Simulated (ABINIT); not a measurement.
Two runs on SiO2 (Quartz).

```xyz
9
Lattice="4.9158 0.0000 0.0000 -2.4579 4.2572 0.0000 0.0000 0.0000 5.4091" Properties=species:S:1:pos:R:3 pbc="T T T"
Si    2.6068    0.0000    1.8030
Si   -1.3034    2.2576    3.6061
Si    1.1545    1.9996    0.0000
O    -0.2994    1.7633    4.7654
O     1.0805    3.1163    1.1594
O    -0.7811    3.6348    2.9624
O     1.6768    0.6224    0.6437
O     2.1585    2.4939    4.2497
O     3.5384    1.1409    2.4467
```

The cell and positions come from the Crystallography Open Database and are kept as given unless a step says otherwise.

The first (ABINIT, G0W0 on LDA, norm-conserving files, 3×3×2 mesh, 161 bands, screening to 130.6 eV, Godby-Needs plasmon pole) moved the gap on the mesh from 5.80 eV to 8.76 eV.

Q: What gap does the second give (ABINIT, evGW0 on LDA, norm-conserving files, 3×3×2 mesh, 161 bands, screening to 130.6 eV, Godby-Needs plasmon pole, carried to self-consistency)?

9.17 eV, that is +0.42 eV from the first. Updating the levels in G widens the gap a little.

The 3×3×2 mesh is coarse for this cell, which bears on the long-range parts of exchange and screening.

Wall times in the study that this comes from, which may hold more runs than are used here (ABINIT, LDA, SiO2, 9 atoms, cutoff 36 Ha), on shared hosts:

| run | k-mesh | bands | screening cutoff | frequencies | hardware | runs | wall time |
| --- | --- | --- | --- | --- | --- | --- | --- |
| SCF | 6×6×4 | – | – | – | 8 MPI ranks of Arm Neoverse N1 | 1 | 65 s |
| states at fixed density | 3×3×2 | 177 | – | – | 6 MPI ranks of Arm Neoverse N1 | 1 | 1.7 min |
| screening | 3×3×2 | 161 | 4.8 Ha | plasmon pole | 8 MPI ranks of Arm Neoverse N1 | 1 | 1.9 min |
| G0W0 self-energy | 3×3×2 | 161 | 4.8 Ha | plasmon pole | 8 MPI ranks of Arm Neoverse N1 | 1 | 24 s |
| evGW0 self-energy, one cycle | 3×3×2 | 161 | 4.8 Ha | plasmon pole | 8 MPI ranks of Arm Neoverse N1 | 3 | 6.8 to 7.3 min each |

Each time is that of one step. Some steps read the files of earlier runs, which need not all be listed here.

[Paths, hosts, dates, memory and timing lines, banners, echoed tables and standing remarks are left out of the program output.]

[Logs are printed without paths, hosts, clocks, repeated set-up lines and the standing remarks that a program may print on its own settings, such as how far it seeks lower states.]

[Runs of the session that timed out or met a known fault of the program may be left out.]

[Hosts, paths, dates, database ids (printed as entryN), source tags and the programs' standing remarks are cut or masked in the printed files.]

[G0W0 gaps are taken among the corrected bands and points alone; a level outside them can change the order at an edge.]

[Where the unnamed code stands beside ABINIT at settings called matched, ABINIT's density can come from a denser mesh and the files from another edition; pairs whose starting gaps differed by over 0.03 eV were left out, so agreement reads better than it is.]
